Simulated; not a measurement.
# SiO2 (P3_121): In_Si, q = −1, part 2 of 2

Wanted: the geometry of In_Si at charge −1 in SiO2 (P3_121), and the states that it brings. We take a cell of 72 host atoms with 1 Si taken out and 1 In put in.

Plane-wave PAW DFT, r2SCAN; relaxation and single points of a defect supercell at fixed charge in a uniform background.

So far: Set-up; Relaxation, r2SCAN.

### 3. Levels and charges at this geometry

Level of this step: plane-wave PAW DFT, r2SCAN; single point of a charged defect supercell on the structure relaxed with r2SCAN; PAW set soft_1.

The relaxed structure is kept and the sampling changed to a 2×2×2 shifted mesh. This run also reports how far each state near the gap is spread.

The sampling is now a 2×2×2 shifted mesh.

Contents of qm1.point/input.yaml:

```yaml
crystal:
  checkpoint: "../qm1.relax.run"
  host: checkpoint
total_charge: -1
basis:
  ecutwfc: 500
  xc_grid: 2
hamiltonian:
  xc: r2scan
  pseudopotentials: { kind: paw, paw: { folder: soft_1 } }
kpoints:
  mp_grid: { grid: [2, 2, 2], shift: [0.5, 0.5, 0.5] }
scf:
  occupations: { method: fermi_dirac, width: 0.01 }
  max_iter: 100
output:
  forces: true
  eigenvalues: true
  charged_corrections:
    epsilon: [2.49, 2.49, 2.52]
    static_epsilon: [4.64, 4.64, 4.86]
    defect_position: [0.265514, 0.265514, 0.5]
  eigenstates: { localisation: true }
  populations: true
  band_densities: [{ bands: [v1, v1] }, { bands: [c1, c1] }]
  write_density: true
  write_potential: true
  volumetric_format: npy
checkpoint:
  read: "../qm1.relax.run"
  write: "../qm1.point.run"
  compress: false
  write_wavefunctions: false
  write_every: 100000
```

Command:

```
$ dft run input.yaml --threads 4 --pin off --max-ram 15073MiB --backend cpu --events-out ev --progress --plain --runs-dir out
```

Numbers of over 12 decimals in the logs are rounded to 6 here.

The program printed:

```text
[...]
crystal.checkpoint: the structure is that of <dir>, a `relax` run, at its step 8: its result, under r2scan at a charge of -1 e; 72 atoms read, 0 with a starting moment; crystal.structure_sha256 for this input is
[...]
Crystal: 72 atoms, lattice volume = 908.797 Å³
Basis set: ecut = 500 eV, 23025 PW (Γ), exchange–correlation on 144×144×160 points (8 copies of the dense FFT grid, shifted against one another)
Bands: 269, of which v1, the nominal top of the filled ones, is band 197 counted from 1 (196 counted from 0)
Symmetry: 1 space group operations
[...]
k-points: 4 of 8 (time reversal used)
[...]
Stability of the state it starts from, as read at its close in the unpolarized treatment: not read negative (Ritz values of 1 − χ₀K, real part plus size of imaginary part, from 0.96 to 1.3, by its mixing steps under no symmetry)
[...]
SCF iter   4: F=-47684.753466 eV  HF=-47684.753466 eV  |F-HF|=9.66e-9  |Δ(HF+E_count)|=   1.89e-8  Δρ=2.18e-6  dr2=4.21e-8  dr2_τ=2.40e-9  ethr=2.54e-11  ⟨swp⟩=12.2  Hψ=8570  notcnv=0
SCF 1 converged in 4 iterations: F = -47684.753466 eV  dr2 = 4.21e-8
[...]
SCF converged after 4 iterations
Free energy (F): -47684.753466 eV
[...]
Internal energy: -47684.753466 eV  (E = F + TS)
E sigma→0 (E₀):  -47684.753466 eV
Fermi energy:    5.750919 eV
[...]
--- Forces (eV/Å), atoms counted from 1 ---
  atom   1  Si    -0.00162009    -0.00203754    -0.00049805
  atom   2  Si    -0.00347026    -0.00489772    -0.00238774
  [... 1 atom left out ...]
  atom   4  O      0.00388497    -0.00376648     0.00340645
  [... 4 atoms left out ...]
  atom   9  O     -0.00416919    -0.00077188     0.00087088
  atom  10  In     0.00240506     0.00257618     0.00038244
  [... 1 atom left out ...]
  atom  12  Si    -0.00152680    -0.00550824     0.00280264
  [... 1 atom left out ...]
  atom  14  O      0.00153661    -0.00416926    -0.00158417
  [... 1 atom left out ...]
  atom  16  O     -0.00587226     0.00202135    -0.00397262
  [... 13 atoms left out ...]
  atom  30  Si    -0.00110102    -0.00264509     0.00335600
  [... 1 atom left out ...]
  atom  32  O     -0.00046264    -0.00058940     0.00021275
  [... 5 atoms left out ...]
  atom  38  Si    -0.00197726    -0.00288183    -0.00279196
  [... 34 atoms left out ...]
  max |Σ_I F_I| component: 1.95e-3 eV/Å
[...]
F Makov-Payne    = n/a  (the rows are of the electrons' constant alone; dft place-levels tells what screens the charge)
[...]
--- Band table (eV) ---
[...]
[... further k-points left out ...]
--- Löwdin populations: 72 sites ---
  site symbol       q [e]
     0     Si      2.2036
     1     Si      2.2465
  [... 1 atom left out ...]
     3      O      6.8286
  [... 4 atoms left out ...]
     8      O      6.8313
     9     In     11.6366
  [... 1 atom left out ...]
    11     Si      2.2465
  [... 1 atom left out ...]
    13      O      6.8313
  [... 1 atom left out ...]
    15      O      6.8287
  [... 13 atoms left out ...]
    29     Si      2.2456
  [... 1 atom left out ...]
    31      O      6.7955
  [... 5 atoms left out ...]
    37     Si      2.2456
  [... 34 atoms left out ...]
  spilling = 0.013158 (of n_electrons = 394.000000)
--- Band densities, each state counted as filled ---
  window                                       electrons  max residual (eV)  cut levels
  bands: [v1, v1]                               2.000000             1.5e-9           0
  bands: [c1, c1]                               2.000000             1.0e-4           0
```

Run time: 86 s. Hardware: 4 threads of Intel Xeon Platinum 8375C at 2.90GHz (Ice Lake), shared host; peak memory 5.6 GiB; 5.4 min of CPU time.

Under r2SCAN at a 2×2×2 shifted mesh the largest force component on this structure is 0.01 eV/Å.

From eigenstates.tsv, first k-point; energies on the run's zero. The participation number counts the atoms that a state is spread over, of 72; bands count from 0.

```
spin  band  energy (eV)  occupation  participation  largest share on  share
both   191        2.245        2.00           12.9                O4   0.14
both   192        2.309        2.00           10.9               O16   0.17
both   193        2.618        2.00            7.8               O14   0.23
both   194        2.657        2.00            7.4                O4   0.23
both   195        2.679        2.00            7.1                O9   0.25
both   196        2.717        2.00            7.2               O16   0.23
both   197        9.015        0.00           10.5              In10   0.25
both   198        9.819        0.00           52.0              In10   0.05
both   199       10.320        0.00           57.4               O49   0.03
both   200       10.419        0.00           51.9                O5   0.04
both   201       10.745        0.00           50.3               O59   0.04
```

Under r2SCAN at the first k-point of a 2×2×2 shifted mesh, the highest filled state is spread over 7 of 72 atoms, and the lowest empty one, 6.30 eV above it, is spread over 10 of 72 atoms.

Löwdin populations of the atoms near the centre, and their excess over far atoms of the same element, which can also hold differences between inequivalent host sites (the log counts sites from 0):

```
atom  distance from the centre (Å)  electrons  excess
In10                          0.19     11.637       -
  O4                          1.90      6.829   0.034
 O16                          1.90      6.829   0.034
  O9                          2.10      6.831   0.036
 O14                          2.11      6.831   0.036
Si12                          3.08      2.246   0.040
 Si2                          3.08      2.246   0.040
Si38                          3.25      2.246   0.039
```

Smooth density of the highest filled band in the ac plane at fractional y = 0.266, through the centre, with atoms of Si and O and In within 0.45 Å of it.

Ten steps, logarithmic in the rise over the least value, from '0' (0.00 Å⁻³) to '9' (0.17 Å⁻³), each cell a mean:
```
0012220000122100000000000121
0023410000243000001100000121
0012222000121000001100000000
0000231000000000000000000000
0000000000000000000000000000
0000001211000000000000000000
0000023432100000000000000000
0000124443100000000000000000
0000012332100000000000000000
0000000000000000000000000000
0000002431012321000000000011
2000004653025764200000000244
4012224541037985200000011377
3024542210025874101100013466
0124543210122211001232002310
0024787521112210000342100000
1036887531000000000121000000
1114555320000000000000000000
2310222100000001210000000000
1210000000000012210000000000
0000000000000001100000000000
0000000000000000000000000000
0000000000000000000000000000
0000000000000000000000000000
```
Columns run along a (9.8 Å), rows up along c (10.8 Å). Atoms in or near the plane, at fractional coordinates: Si at (0.27, 0.00), Si at (0.00, 0.32), O at (0.49, 0.45), In at (0.28, 0.50), Si at (0.01, 0.83), O at (0.14, 0.89), O at (0.43, 0.94), Si at (0.77, 0.00), Si at (0.52, 0.33), O at (0.94, 0.44), Si at (0.78, 0.49), Si at (0.50, 0.83), O at (0.93, 0.94).

Smooth density of the lowest empty band in the ac plane at fractional y = 0.266, through the centre, with atoms of Si and O and In within 0.45 Å of it.

Ten even steps from '_' (-2.38 × 1e-2 Å⁻³) to '@' (7.99 × 1e-2 Å⁻³), each cell a mean:
```
::::::::::::::::::::::::::::::::::::::::::::::::::::::::
::::::::::::::::::::::--::::::::::::::::::::::::::::::::
::::::::::::::::::::::::::::::::::::::::::::::::::::::::
::::::::::::::::::::::::::::::::::::::::::::::::::::::::
::::::::::::::::::::::::::::::::::::::::::::::::::::::::
::::::::::::::::::::::::::::::::::::::::::::::::::::::::
::::::::::::::::::::::::::::::::::::::::::::::::::::::::
::::::::::::::::::::::::::::::::::::::::::::::::::::::::
::::::::--::::::--------::::::::::::::::::::::::::::::::
::::----========++**++==--::::::::::::::::::::::::::::::
::::--==**%%##====##**==--::::::::::::::::::::::::::::::
::::--++##@@++____==++--::::::::::::::::::::::::::::::::
::::--==++**==..::==----@@##::::::::::::::::::::::::----
::::::::::::--++****----@@**::----::::::::::::::::::----
::::::::--==::--====--::::::::----::::--::::::::::::::::
::::::::--==::::------::::::::::::::::::::::::::::::::::
::::::::::::::::::::::::::::::::::::::::::::::::::::::::
::::::::::::::::::::::::::::::::::::::::::::::::::::::::
::::::::::::::::::::::::::::::::::::::::::::::::::::::::
::::::::::::::::::::::::::::::::::::::::::::::::::::::::
::::::::::::::::::::::::::::::::::::::::::::::::::::::::
::::::::::::::::::::::::::::::::::::::::::::::::::::::::
::::::::::::::::::::::::::::::::::::::::::::::::::::::::
::::::::::::::::::::::::::::::::::::::::::::::::::::::::
```
Columns run along a (9.8 Å), rows up along c (10.8 Å). Atoms in or near the plane, at fractional coordinates: Si at (0.27, 0.00), Si at (0.00, 0.32), O at (0.49, 0.45), In at (0.28, 0.50), Si at (0.01, 0.83), O at (0.14, 0.89), O at (0.43, 0.94), Si at (0.77, 0.00), Si at (0.52, 0.33), O at (0.94, 0.44), Si at (0.78, 0.49), Si at (0.50, 0.83), O at (0.93, 0.94).

Electrostatic potential energy in the ac plane at fractional y = 0.266, through the centre, with atoms of Si and O and In within 0.45 Å of it. With pseudopotentials it is smooth inside the atoms' cores, unlike the true potential.

Values in eV, 13 rows by 16 columns, each cell a mean:
```
  5   5  -6 -19 -22 -16 -27 -15   5   6  -2 -18 -22 -18 -28 -17
-22 -15 -20  -9   5   5  -8 -21 -24 -12 -15  -5   4   5  -9 -21
-23 -17   4   9  10   9   4 -18 -26 -13   5   9  10   9   4 -19
  0   5   9  10  10  10   8   4  -3   4   9  10  10   9   8   4
 10  10   9   8   7   8   9  10   9   9   9   9   8   8   9  10
 10   9   5  -9 -20 -11   5  10  10  10   7  -2 -14  -8   6  10
  7   8   2 -23 -31 -25  -2  -9   3   9   5 -19 -18 -25 -14 -12
 -7   2   3  -4 -11  -4   2 -20 -15  -3  -1 -12 -12  -6 -18 -26
-28 -18  -3   2   9   8   6 -12 -25 -26  -5  -3   8   8   4 -19
-17  -5   7  10  10  10   8   0 -15  -9   5   9  10   9   6  -5
  6   8   9  10  10  10  10   9   5   7   9   9  10  10   9   8
 10   9   8   4   0   4   8  10  10   9   8   4   1   5   9  10
 10   9   3 -20 -21 -18   4   9  10   9   3 -20 -21 -17   3   9
```
Columns run along a (9.8 Å; values clipped at the 3rd and 97th percentile), rows up along c (10.8 Å). Atoms in or near the plane, at fractional coordinates: Si at (0.27, 0.00), Si at (0.00, 0.32), O at (0.49, 0.45), In at (0.28, 0.50), Si at (0.01, 0.83), O at (0.14, 0.89), O at (0.43, 0.94), Si at (0.77, 0.00), Si at (0.52, 0.33), O at (0.94, 0.44), Si at (0.78, 0.49), Si at (0.50, 0.83), O at (0.93, 0.94).

From the caveats of place-levels on the r2SCAN run of this state at a 2×2×2 shifted mesh, each cut to its opening words:

- charge −1: it parts from the run at its places by a charge that spreads by about 2.5 Å along one vector (1.9 Å or more is wide), by its potential at epsilon [2.49, 2.49, [...]
- charge −1: its alignment with the host at atomic sites is doubtful: the mean over the far sites moves by -0.0573 eV from their farther parts to their nearer, more than [...]
- charge −1: its displacements don't fall off away from the defect: farther atoms stand 0.089 Å off the host's places

### 4. What came out

```json
{
 "charge": "−1",
 "total moment": "none, the run has no spin polarisation",
 "energy gained in the first finished relaxation of this state as set up": "14.96 eV, from the randomly displaced start",
 "largest displacement from the ideal sites": "0.55 Å",
 "neighbours of In10": "O 1.99, O 1.99, O 2.01, O 2.01, Si 3.18, Si 3.18, Si 3.20, Si 3.20 Å",
 "move of In10 off its site": "0.18 Å",
 "highest filled state at the first k-point": "spread over 7 of 72 atoms",
 "lowest empty state at the first k-point": "6.30 eV above it, spread over 10 of 72 atoms"
}
```

At charge −1 the cell relaxes by 14.96 eV from its start (a figure that depends in part on that start) in its first finished relaxation; after the last one (r2SCAN) atoms stand up to 0.55 Å from the ideal sites; at the first k-point the highest filled state is spread over 7 of 72 atoms and the lowest empty one lies 6.30 eV above it. place-levels (r2SCAN) holds charge −1 at 0 μB, and puts (0/−1) at 0.80 eV above the valence top, with a gap of 6.60 eV. The energy fell by 14.962 eV from the randomly displaced start; against the sites as typed, O14 ends farthest off, by 0.55 Å, once the mean shift is taken out. Against a neutral run at the same places, place-levels reads the difference in charge as wide (2.46 Å where it is widest against the cell, wide from 1.88 Å); the carrier so read can be that of either run. Keep in mind: r2SCAN makes the gap too small and tends to spread out bound carriers; spin–orbit coupling, which can matter with heavy atoms, is left out.

[Logs are printed without paths, hosts, clocks, repeated set-up lines and the standing remarks that a program may print on its own settings, such as how far it seeks lower states.]

[Hosts, paths, dates, database ids (printed as entryN), source tags and the programs' standing remarks are cut or masked in the printed files.]

[A defect's name tells the site on which it was built; relaxed atoms can leave that site.]

[For some hosts the program warned that the k-mesh of the response run may be too coarse for force constants and the static dielectric constant; such warnings are not shown here.]
